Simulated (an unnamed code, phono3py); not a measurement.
# TePb (Fm-3m): thermal conductivity with phono3py, part 3 of 5

Aim: with force constants in hand, see how mesh, solver, isotopes and boundaries change the conductivity of TePb.

What experiment has found for this phase:
- thermal conductivity 2.4 W/m/K near room temperature (given in “Ultralow thermal conductivity from transverse acoustic phonon suppression in distorted crystalline \alpha-MgAgSb”, 2020, arxiv:2001.07070)
- thermal conductivity 2.4 W/m/K near room temperature (given in “Ultralow thermal conductivity from transverse acoustic phonon suppression in distorted crystalline α-MgAgSb”, 2020, pmc:7029039)

phono3py 4.10.0; DFT LDA, scalar-relativistic, plane waves, PAW; phono3py on the unnamed code's force constants.

So far, κ at 300 K (W/m/K): step 2 (relaxation-time solution) 3.81; step 11 (q-mesh of the transport sums 25×25×25) 3.96; step 12 (q-mesh of the transport sums 31×31×31) 4.01; step 14 (boundary mean free path 0.3 micrometre) 3.56; step 15 (boundary mean free path 1 micrometre) 3.72.

## 16. Direct solution of the linearised equation, third order supercell 3×3×3, supercell 6×6×6

Solving the linearised equation directly keeps the heat that normal processes pass on between modes; it is dearer, so the mesh may be smaller.

phono3py.yaml reads:

```yaml
phono3py:
  version: "4.10.0"
  frequency_unit_conversion_factor: 15.633302
  symmetry_tolerance: 1.00000e-05

physical_unit:
  atomic_mass: "AMU"
  length: "angstrom"

space_group:
  type: "Fm-3m"
  number: 225
  Hall_symbol: "-F 4 2 3"

primitive_matrix:
- [  1.000000000000000,  0.000000000000000,  0.000000000000000 ]
- [  0.000000000000000,  1.000000000000000,  0.000000000000000 ]
- [  0.000000000000000,  0.000000000000000,  1.000000000000000 ]

supercell_matrix:
- [   3,   0,   0 ]
- [   0,   3,   0 ]
- [   0,   0,   3 ]

# [primitive_cell block left out]
unit_cell:
  lattice:
  - [     0.000000000000000,     3.189892505300000,     3.189892505300000 ] # a
  - [     3.189892505300000,     0.000000000000000,     3.189892505300000 ] # b
  - [     3.189892505300000,     3.189892505300000,     0.000000000000000 ] # c
  points:
  - symbol: Te # 1
    coordinates: [  0.500000000000000,  0.500000000000000,  0.500000000000000 ]
    mass: 127.600000
    reduced_to: 1
  - symbol: Pb # 2
    coordinates: [  0.000000000000000,  0.000000000000000,  0.000000000000000 ]
    mass: 207.200000
    reduced_to: 2

# [supercell block left out]
phonon_supercell_matrix:
- [   6,   0,   0 ]
- [   0,   6,   0 ]
- [   0,   0,   6 ]

# [phonon_primitive_cell block left out]
# [phonon_supercell block left out]
nac:
  born_effective_charge:
  - # 1 (Te)
    - [ -6.074779961624651,  0.000000000000000,  0.000000000000000 ]
    - [  0.000000000000000, -6.074779961624651,  0.000000000000000 ]
    - [  0.000000000000000,  0.000000000000000, -6.074779961624651 ]
  - # 2 (Pb)
    - [  6.074779961624651,  0.000000000000000,  0.000000000000000 ]
    - [  0.000000000000000,  6.074779961624651,  0.000000000000000 ]
    - [  0.000000000000000,  0.000000000000000,  6.074779961624651 ]
  dielectric_constant:
    - [ 33.078128008364942,  0.000000000000000,  0.000000000000000 ]
    - [  0.000000000000000, 33.078128008364935,  0.000000000000000 ]
    - [  0.000000000000000,  0.000000000000000, 33.078128008364949 ]
  unit_conversion_factor: 14.399645
```

Launch:

```sh
$ phono3py phono3py.yaml --mesh 17 17 17 --lbte --isotope --ts 100 300 600
```

Output:

```text
[banner, memory and clock lines left out]
Rust backend (phonors) using rayon (16 threads).
Running in phono3py.load mode.
Spglib version 2.8.0
----------------------------- General settings -----------------------------
Run mode: conductivity-LBTE
HDF5 data compression filter: gzip
Crystal structure was read from "phono3py.yaml".
Supercell (dim): [3 3 3]
Phonon supercell (dim-fc2): [6 6 6]
Primitive matrix:
  [1. 0. 0.]
  [0. 1. 0.]
  [0. 0. 1.]
Spacegroup: Fm-3m (225)
Use -v option to watch primitive cell, unit cell, and supercell structures.
NAC parameters were read from "phono3py.yaml".
fc3 was read from "fc3.hdf5".
fc2 was read from "fc2.hdf5".
----------------------------- Force constants ------------------------------
Max drift of fc3: -0.00000000 (yyz) -0.00000000 (yyz) -0.00000000 (yzy)
Max drift of fc2: -0.00000000 (zz) -0.00000000 (zz)
--------------------------- Calculation settings ---------------------------
Non-analytical term correction (NAC): True
NAC unit conversion factor:  14.39964
BZ integration: Tetrahedron-method
Temperatures: 100.0  300.0  600.0
Cutoff frequency: 0.01
Mesh sampling: [ 17 17 17 ]
Generating grid system ... [ 17 17 17 ]
fc3-r2q-transformation over three atoms: True
--------------------------- Phonon calculations ----------------------------
  PRB 50, 13035(R) (1994), PRB 55, 10355 (1997)
  G-cutoff distance: 1.03, Number of G-points: 307, Lambda: 0.62
Running harmonic phonon calculations...
------------------- Lattice thermal conductivity (LBTE) -------------------
Running heat capacity calculations...
Running velocity calculations...
Running isotope scattering calculations with tetrahedron method...
======================= Grid point 0 (1/165) =======================
q-point: ( 0.00  0.00  0.00)
Boundary mean free path (millimeter): 1000.000
Mass variance parameters: 2.84e-04 1.94e-05
Number of triplets: 165
Frequency     group velocity (x, y, z)     |gv|
   0.000   (   0.000    0.000    0.000)    0.000
   0.000   (   0.000    0.000    0.000)    0.000
   0.000   (   0.000    0.000    0.000)    0.000
   1.015   (   0.000    0.000    0.000)    0.000
   1.015   (   0.000    0.000    0.000)    0.000
   1.015   (   0.000    0.000    0.000)    0.000
======================= Grid point 1 (2/165) =======================
q-point: ( 0.06  0.00  0.00)
Boundary mean free path (millimeter): 1000.000
Mass variance parameters: 2.84e-04 1.94e-05
Number of triplets: 489
Frequency     group velocity (x, y, z)     |gv|
   0.348   ( -11.448   11.448   11.448)   19.828
   0.348   ( -11.448   11.448   11.448)   19.828
   0.463   ( -16.221   16.221   16.221)   28.095
   1.417   ( -23.640   23.640   23.640)   40.946
   1.417   ( -23.640   23.640   23.640)   40.946
   3.311   (  -3.279    3.279    3.279)    5.679
[162 grid points left out]
======================= Grid point 1322 (165/165) =======================
q-point: ( 0.71  0.47  0.24)
Boundary mean free path (millimeter): 1000.000
Mass variance parameters: 2.84e-04 1.94e-05
Number of triplets: 1305
Frequency     group velocity (x, y, z)     |gv|
   0.998   (  -0.000    3.731   -0.431)    3.756
   1.053   (   0.000   -2.088   -6.561)    6.886
   2.017   (  -0.000    3.990   -0.600)    4.035
   2.466   (  -0.000    2.748    1.622)    3.191
   2.534   (   0.000   -2.071   -7.471)    7.753
   3.034   (   0.000    0.835   -0.155)    0.849
=================== End of collection of collisions ===================
- Collision matrix shape (1, 3, 165, 6, 3, 165, 6, 3)
- Averaging collision matrix elements by phonon degeneracy [0.049s]
- Making collision matrix symmetric (Rust) [0.006s]
Diagonalize by scipy.linalg.lapack.dsyev sum=1.9e+01 d=3.6e-15 [35.921s]
Pinv by ignoring 842/2970 dims under abs(eig)<1.0e-08 (np.dot) [0.008s]
----------- Thermal conductivity (W/m-k) with tetrahedron method -----------
#  T(K)        xx         yy         zz         yz         xz         xy
  100.0      13.359     13.359     13.359     -0.000      0.000      0.000
  (RTA)      11.419     11.419     11.419     -0.000      0.000      0.000
Diagonalize by scipy.linalg.lapack.dsyev sum=5.5e+01 d=0.0e+00 [34.921s]
Pinv by ignoring 842/2970 dims under abs(eig)<1.0e-08 (np.dot) [0.008s]
#  T(K)        xx         yy         zz         yz         xz         xy
  300.0       4.527      4.527      4.527     -0.000      0.000      0.000
  (RTA)       3.809      3.809      3.809     -0.000      0.000      0.000
Diagonalize by scipy.linalg.lapack.dsyev sum=1.1e+02 d=-1.4e-14 [35.576s]
Pinv by ignoring 842/2970 dims under abs(eig)<1.0e-08 (np.dot) [0.008s]
#  T(K)        xx         yy         zz         yz         xz         xy
  600.0       2.279      2.279      2.279     -0.000      0.000      0.000
  (RTA)       1.910      1.910      1.910     -0.000      0.000      0.000
Thermal conductivity related properties were written into
"kappa-m171717.hdf5".
Eigenvalues of collision matrix were written into "coleigs-m171717.hdf5"
Summary of calculation was written in "phono3py.yaml".
```

The job ended after 2 min (16 threads of Arm Neoverse V2, shared host; peak memory 0.36 GiB; 3.5 min of CPU time).

This step gave:

- κ at 300 K: 4.527 W/m/K
- κ xx, yy, zz at 300 K: 4.527, 4.527, 4.527 W/m/K

W/m/K. Kappa, by row:

```tsv
T (K)	xx	yy	zz	yz	xz	xy	RTA mean
100	13.36	13.36	13.36	0	0	0	11.42
300	4.527	4.527	4.527	0	0	0	3.809
600	2.279	2.279	2.279	0	0	0	1.91
```

κ at 300 K goes from 3.81 in the base run to 4.53 W/(m K).

## 17. Adding coherences, third order supercell 3×3×3, supercell 6×6×6

Close branches can carry heat by tunnelling between them, which the particle picture leaves out.

phono3py.yaml is that of step 16.

Launch:

```sh
$ phono3py phono3py.yaml --mesh 17 17 17 --br --isotope --tt smm19 --ts 100 150 200 300 400 500 600 800
```

Output:

```text
[banner, memory and clock lines left out]
Rust backend (phonors) using rayon (16 threads).
Running in phono3py.load mode.
Spglib version 2.8.0
----------------------------- General settings -----------------------------
Run mode: conductivity-RTA
HDF5 data compression filter: gzip
Crystal structure was read from "phono3py.yaml".
Supercell (dim): [3 3 3]
Phonon supercell (dim-fc2): [6 6 6]
Primitive matrix:
  [1. 0. 0.]
  [0. 1. 0.]
  [0. 0. 1.]
Spacegroup: Fm-3m (225)
Use -v option to watch primitive cell, unit cell, and supercell structures.
NAC parameters were read from "phono3py.yaml".
fc3 was read from "fc3.hdf5".
fc2 was read from "fc2.hdf5".
----------------------------- Force constants ------------------------------
Max drift of fc3: -0.00000000 (yyz) -0.00000000 (yyz) -0.00000000 (yzy)
Max drift of fc2: -0.00000000 (zz) -0.00000000 (zz)
--------------------------- Calculation settings ---------------------------
Non-analytical term correction (NAC): True
NAC unit conversion factor:  14.39964
BZ integration: Tetrahedron-method
Temperature:  100.0  150.0  200.0  300.0  400.0 ... 800.0
Cutoff frequency: 0.01
Mesh sampling: [ 17 17 17 ]
Generating grid system ... [ 17 17 17 ]
fc3-r2q-transformation over three atoms: True
Optional transport type: SMM19
--------------------------- Phonon calculations ----------------------------
  PRB 50, 13035(R) (1994), PRB 55, 10355 (1997)
  G-cutoff distance: 1.03, Number of G-points: 307, Lambda: 0.62
Running harmonic phonon calculations...
-------------------- Lattice thermal conductivity (RTA) --------------------
Running heat capacity calculations...
Running velocity calculations...
Running isotope scattering calculations with tetrahedron method...
======================= Grid point 0 (1/165) =======================
q-point: ( 0.00  0.00  0.00)
Boundary mean free path (millimeter): 1000.000
Mass variance parameters: 2.84e-04 1.94e-05
Number of triplets: 165
Frequency     group velocity (x, y, z)     |gv|
   0.000   (   0.000    0.000    0.000)    0.000
   0.000   (   0.000    0.000    0.000)    0.000
   0.000   (   0.000    0.000    0.000)    0.000
   1.015   (   0.000    0.000    0.000)    0.000
   1.015   (   0.000    0.000    0.000)    0.000
   1.015   (   0.000    0.000    0.000)    0.000
======================= Grid point 1 (2/165) =======================
q-point: ( 0.06  0.00  0.00)
Boundary mean free path (millimeter): 1000.000
Mass variance parameters: 2.84e-04 1.94e-05
Number of triplets: 489
Frequency     group velocity (x, y, z)     |gv|
   0.348   ( -11.448   11.448   11.448)   19.828
   0.348   ( -11.448   11.448   11.448)   19.828
   0.463   ( -16.221   16.221   16.221)   28.095
   1.417   ( -23.640   23.640   23.640)   40.946
   1.417   ( -23.640   23.640   23.640)   40.946
   3.311   (  -3.279    3.279    3.279)    5.679
[162 grid points left out]
======================= Grid point 1322 (165/165) =======================
q-point: ( 0.71  0.47  0.24)
Boundary mean free path (millimeter): 1000.000
Mass variance parameters: 2.84e-04 1.94e-05
Number of triplets: 1305
Frequency     group velocity (x, y, z)     |gv|
   0.998   (  -0.000    3.731   -0.431)    3.756
   1.053   (   0.000   -2.088   -6.561)    6.886
   2.017   (  -0.000    3.990   -0.600)    4.035
   2.466   (  -0.000    2.748    1.622)    3.191
   2.534   (   0.000   -2.071   -7.471)    7.753
   3.034   (   0.000    0.835   -0.155)    0.849
=================== End of collection of collisions ===================
----------- Thermal conductivity (W/m-k) with tetrahedron method -----------
#          T(K)        xx         yy         zz         yz         xz         xy
K_intra   100.0      11.419     11.419     11.419     -0.000      0.000      0.000
K_intra   150.0       7.595      7.595      7.595     -0.000      0.000      0.000
K_intra   200.0       5.701      5.701      5.701     -0.000      0.000      0.000
K_intra   300.0       3.809      3.809      3.809     -0.000      0.000      0.000
K_intra   400.0       2.861      2.861      2.861     -0.000      0.000      0.000
K_intra   500.0       2.291      2.291      2.291     -0.000      0.000      0.000
K_intra   600.0       1.910      1.910      1.910     -0.000      0.000      0.000
K_intra   800.0       1.434      1.434      1.434     -0.000      0.000      0.000

K_inter   100.0       0.075      0.075      0.075     -0.000      0.000      0.000
K_inter   150.0       0.068      0.068      0.068     -0.000      0.000      0.000
K_inter   200.0       0.068      0.068      0.068     -0.000      0.000      0.000
K_inter   300.0       0.073      0.073      0.073     -0.000      0.000      0.000
K_inter   400.0       0.081      0.081      0.081     -0.000      0.000      0.000
K_inter   500.0       0.089      0.089      0.089     -0.000      0.000      0.000
K_inter   600.0       0.096      0.096      0.096     -0.000      0.000      0.000
K_inter   800.0       0.108      0.108      0.108     -0.000      0.000      0.000

K_TOT     100.0      11.494     11.494     11.494     -0.000      0.000      0.000
K_TOT     150.0       7.663      7.663      7.663     -0.000      0.000      0.000
K_TOT     200.0       5.769      5.769      5.769     -0.000      0.000      0.000
K_TOT     300.0       3.882      3.882      3.882     -0.000      0.000      0.000
K_TOT     400.0       2.942      2.942      2.942     -0.000      0.000      0.000
K_TOT     500.0       2.379      2.379      2.379     -0.000      0.000      0.000
K_TOT     600.0       2.006      2.006      2.006     -0.000      0.000      0.000
K_TOT     800.0       1.542      1.542      1.542     -0.000      0.000      0.000

Thermal conductivity related properties were written into
"kappa-m171717.hdf5".
Summary of calculation was written in "phono3py.yaml".
```

The job ended after 9.9 s (16 threads; peak memory 0.22 GiB).

This step gave:

- κ at 300 K: 3.882 W/m/K
- κ xx, yy, zz at 300 K: 3.882, 3.882, 3.882 W/m/K

W/m/K. Kappa, by row:

```tsv
T (K)	xx	yy	zz	yz	xz	xy	intra mean	inter mean
100	11.49	11.49	11.49	0	0	0	11.42	0.07498
150	7.663	7.663	7.663	0	0	0	7.595	0.06832
200	5.769	5.769	5.769	0	0	0	5.701	0.06795
300	3.882	3.882	3.882	0	0	0	3.809	0.07329
400	2.942	2.942	2.942	0	0	0	2.861	0.08087
500	2.379	2.379	2.379	0	0	0	2.291	0.08858
600	2.006	2.006	2.006	0	0	0	1.91	0.09578
800	1.542	1.542	1.542	0	0	0	1.434	0.1081
```

κ at 300 K goes from 3.81 in the base run to 3.88 W/(m K).

## 18. Gaussian smearing, third order supercell 3×3×3, supercell 6×6×6

A Gaussian replaces the tetrahedron method for energy conservation; its width must match the mesh.

phono3py.yaml is that of step 17.

Launch:

```sh
$ phono3py phono3py.yaml --mesh 17 17 17 --br --isotope --sigma 0.01 --ts 100 300 600
```

Output:

```text
[banner, memory and clock lines left out]
Rust backend (phonors) using rayon (16 threads).
Running in phono3py.load mode.
Spglib version 2.8.0
----------------------------- General settings -----------------------------
Run mode: conductivity-RTA
HDF5 data compression filter: gzip
Crystal structure was read from "phono3py.yaml".
Supercell (dim): [3 3 3]
Phonon supercell (dim-fc2): [6 6 6]
Primitive matrix:
  [1. 0. 0.]
  [0. 1. 0.]
  [0. 0. 1.]
Spacegroup: Fm-3m (225)
Use -v option to watch primitive cell, unit cell, and supercell structures.
NAC parameters were read from "phono3py.yaml".
fc3 was read from "fc3.hdf5".
fc2 was read from "fc2.hdf5".
----------------------------- Force constants ------------------------------
Max drift of fc3: -0.00000000 (yyz) -0.00000000 (yyz) -0.00000000 (yzy)
Max drift of fc2: -0.00000000 (zz) -0.00000000 (zz)
--------------------------- Calculation settings ---------------------------
Non-analytical term correction (NAC): True
NAC unit conversion factor:  14.39964
BZ integration: Smearing=0.01
Temperature:  100.0  300.0  600.0
Cutoff frequency: 0.01
Mesh sampling: [ 17 17 17 ]
Generating grid system ... [ 17 17 17 ]
fc3-r2q-transformation over three atoms: True
--------------------------- Phonon calculations ----------------------------
  PRB 50, 13035(R) (1994), PRB 55, 10355 (1997)
  G-cutoff distance: 1.03, Number of G-points: 307, Lambda: 0.62
Running harmonic phonon calculations...
-------------------- Lattice thermal conductivity (RTA) --------------------
Running heat capacity calculations...
Running velocity calculations...
Running isotope scattering calculations sigma=0.01...
======================= Grid point 0 (1/165) =======================
q-point: ( 0.00  0.00  0.00)
Boundary mean free path (millimeter): 1000.000
Mass variance parameters: 2.84e-04 1.94e-05
Number of triplets: 165
Frequency     group velocity (x, y, z)     |gv|
   0.000   (   0.000    0.000    0.000)    0.000
   0.000   (   0.000    0.000    0.000)    0.000
   0.000   (   0.000    0.000    0.000)    0.000
   1.015   (   0.000    0.000    0.000)    0.000
   1.015   (   0.000    0.000    0.000)    0.000
   1.015   (   0.000    0.000    0.000)    0.000
======================= Grid point 1 (2/165) =======================
q-point: ( 0.06  0.00  0.00)
Boundary mean free path (millimeter): 1000.000
Mass variance parameters: 2.84e-04 1.94e-05
Number of triplets: 489
Frequency     group velocity (x, y, z)     |gv|
   0.348   ( -11.448   11.448   11.448)   19.828
   0.348   ( -11.448   11.448   11.448)   19.828
   0.463   ( -16.221   16.221   16.221)   28.095
   1.417   ( -23.640   23.640   23.640)   40.946
   1.417   ( -23.640   23.640   23.640)   40.946
   3.311   (  -3.279    3.279    3.279)    5.679
[162 grid points left out]
======================= Grid point 1322 (165/165) =======================
q-point: ( 0.71  0.47  0.24)
Boundary mean free path (millimeter): 1000.000
Mass variance parameters: 2.84e-04 1.94e-05
Number of triplets: 1305
Frequency     group velocity (x, y, z)     |gv|
   0.998   (  -0.000    3.731   -0.431)    3.756
   1.053   (   0.000   -2.088   -6.561)    6.886
   2.017   (  -0.000    3.990   -0.600)    4.035
   2.466   (  -0.000    2.748    1.622)    3.191
   2.534   (   0.000   -2.071   -7.471)    7.753
   3.034   (   0.000    0.835   -0.155)    0.849
=================== End of collection of collisions ===================
----------- Thermal conductivity (W/m-k) for sigma=0.01 -----------
#  T(K)        xx         yy         zz         yz         xz         xy
  100.0      11.698     11.698     11.698     -0.000      0.000      0.000
  300.0       3.909      3.909      3.909     -0.000      0.000      0.000
  600.0       1.962      1.962      1.962     -0.000      0.000      0.000

Thermal conductivity related properties and sigma 0.01
were written into "kappa-m171717-s0.01.hdf5".
Summary of calculation was written in "phono3py.yaml".
```

Elapsed: 8.5 s, on 16 threads; peak memory 0.22 GiB.

This step gave:

* κ at 300 K: 3.909 W/m/K
* κ xx, yy, zz at 300 K: 3.909, 3.909, 3.909 W/m/K

W/m/K. Kappa, by row:

```tsv
T (K)	xx	yy	zz	yz	xz	xy
100	11.7	11.7	11.7	0	0	0
300	3.909	3.909	3.909	0	0	0
600	1.962	1.962	1.962	0	0	0
```

With a width of 0.01 THz κ at 300 K is 3.91 W/(m K), +2.6 % from the tetrahedron value.

Between step 2 and this run (delta function Gaussian and sigma 0.01 THz) the value for the κ at 300 K moves from 3.81 W/m/K to 3.91 W/m/K (+3 %).

## 19. Gaussian smearing, third order supercell 3×3×3, supercell 6×6×6 (run 2)

A Gaussian replaces the tetrahedron method for energy conservation; its width must match the mesh.

phono3py.yaml is that of step 18.

Launch:

```sh
$ phono3py phono3py.yaml --mesh 17 17 17 --br --isotope --sigma 1 --ts 100 300 600
```

Output:

```text
[banner, memory and clock lines left out]
Rust backend (phonors) using rayon (16 threads).
Running in phono3py.load mode.
Spglib version 2.8.0
----------------------------- General settings -----------------------------
Run mode: conductivity-RTA
HDF5 data compression filter: gzip
Crystal structure was read from "phono3py.yaml".
Supercell (dim): [3 3 3]
Phonon supercell (dim-fc2): [6 6 6]
Primitive matrix:
  [1. 0. 0.]
  [0. 1. 0.]
  [0. 0. 1.]
Spacegroup: Fm-3m (225)
Use -v option to watch primitive cell, unit cell, and supercell structures.
[...]
2.534   (   0.000   -2.071   -7.471)    7.753
   3.034   (   0.000    0.835   -0.155)    0.849
=================== End of collection of collisions ===================
----------- Thermal conductivity (W/m-k) for sigma=1.0 -----------
#  T(K)        xx         yy         zz         yz         xz         xy
  100.0       9.084      9.084      9.084     -0.000      0.000      0.000
  300.0       3.014      3.014      3.014     -0.000      0.000      0.000
  600.0       1.507      1.507      1.507     -0.000      0.000      0.000

Thermal conductivity related properties and sigma 1.0
were written into "kappa-m171717-s1.hdf5".
Summary of calculation was written in "phono3py.yaml".
```

It took 8.4 s on 16 threads; peak memory 0.22 GiB.

This step gave:

- κ at 300 K: 3.014 W/m/K
- κ xx, yy, zz at 300 K: 3.014, 3.014, 3.014 W/m/K

W/m/K. Kappa, by row:

```tsv
T (K)	xx	yy	zz	yz	xz	xy
100	9.084	9.084	9.084	0	0	0
300	3.014	3.014	3.014	0	0	0
600	1.507	1.507	1.507	0	0	0
```

With a width of 1 THz κ at 300 K is 3.01 W/(m K), -20.9 % from the tetrahedron value; a width this large blurs energy conservation.

Between step 18 and this run (sigma 1 THz) the value for the κ at 300 K moves from 3.91 W/m/K to 3.01 W/m/K (-23 %).

(Continued in part 4 of 5.)

[Logs are printed without paths, hosts, clocks, repeated set-up lines and the standing remarks that a program may print on its own settings, such as how far it seeks lower states.]

[Hosts, paths, dates, database ids (printed as entryN), source tags and the programs' standing remarks are cut or masked in the printed files.]

[A step with changed settings may run another functional than the one named; its input shows which.]
